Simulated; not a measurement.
Entries from a set of simulations; values are calculated unless marked as measured.

```
LiAl3 (Pm-3m): from the cell to its phonons
1.0
     4.00025    0.00000    0.00000
     0.00000    4.00025    0.00000
     0.00000    0.00000    4.00025
Li Al
1 3
Direct
  0.00000 0.00000 0.00000
  0.50000 0.50000 0.00000
  0.50000 0.00000 0.50000
  0.00000 0.50000 0.50000
# method: DFT PBEsol, scalar-relativistic, plane waves, PAW; PAW set soft_1
# program: unnamed code
# settings of one run: cutoff 420 eV, 12×12×12 k-mesh, 4×4×4 q-mesh, Methfessel-Paxton occupations, smearing width 0.2 eV, PAW set soft 1
# cost: 2 runs, 8.5 min in all on 4 threads of Arm Neoverse V1, shared host (the runs of this entry)
# notes: With no gap, or one that is small against the smearing, the frequencies hang on the k mesh and the smearing, most of all near Kohn anomalies. The PAW files were made for PBE and serve the other functionals too. These are harmonic frequencies at zero temperature: anharmonic shifts, linewidths and thermal expansion are left out.
# space group (within 0.01 Å): Pm-3m
# volume per atom: 16.0 Å³
# electronic character: no gap on this mesh
# highest optical mode at the zone centre (no LO-TO term): 368 cm⁻¹
# lowest optical zone-centre mode: 217 cm⁻¹
# lowest mode on the q mesh (acoustic modes at Γ apart): 84.9 cm⁻¹
# highest frequency on the path or at a solved wavevector: 378 cm⁻¹
# zero-point energy per atom: 44.6 meV
# heat capacity at 300 K: 22.2 J/(mol atoms K)
# vibrational entropy at 300 K: 24.4 J/(mol atoms K)
# Debye temperature (second moment): 469 K
# imaginary modes on the 4×4×4 q mesh: none
```

[Logs are printed without paths, hosts, clocks, repeated set-up lines and the standing remarks that a program may print on its own settings, such as how far it seeks lower states.]

[Hosts, paths, dates, database ids (printed as entryN), source tags and the programs' standing remarks are cut or masked in the printed files.]
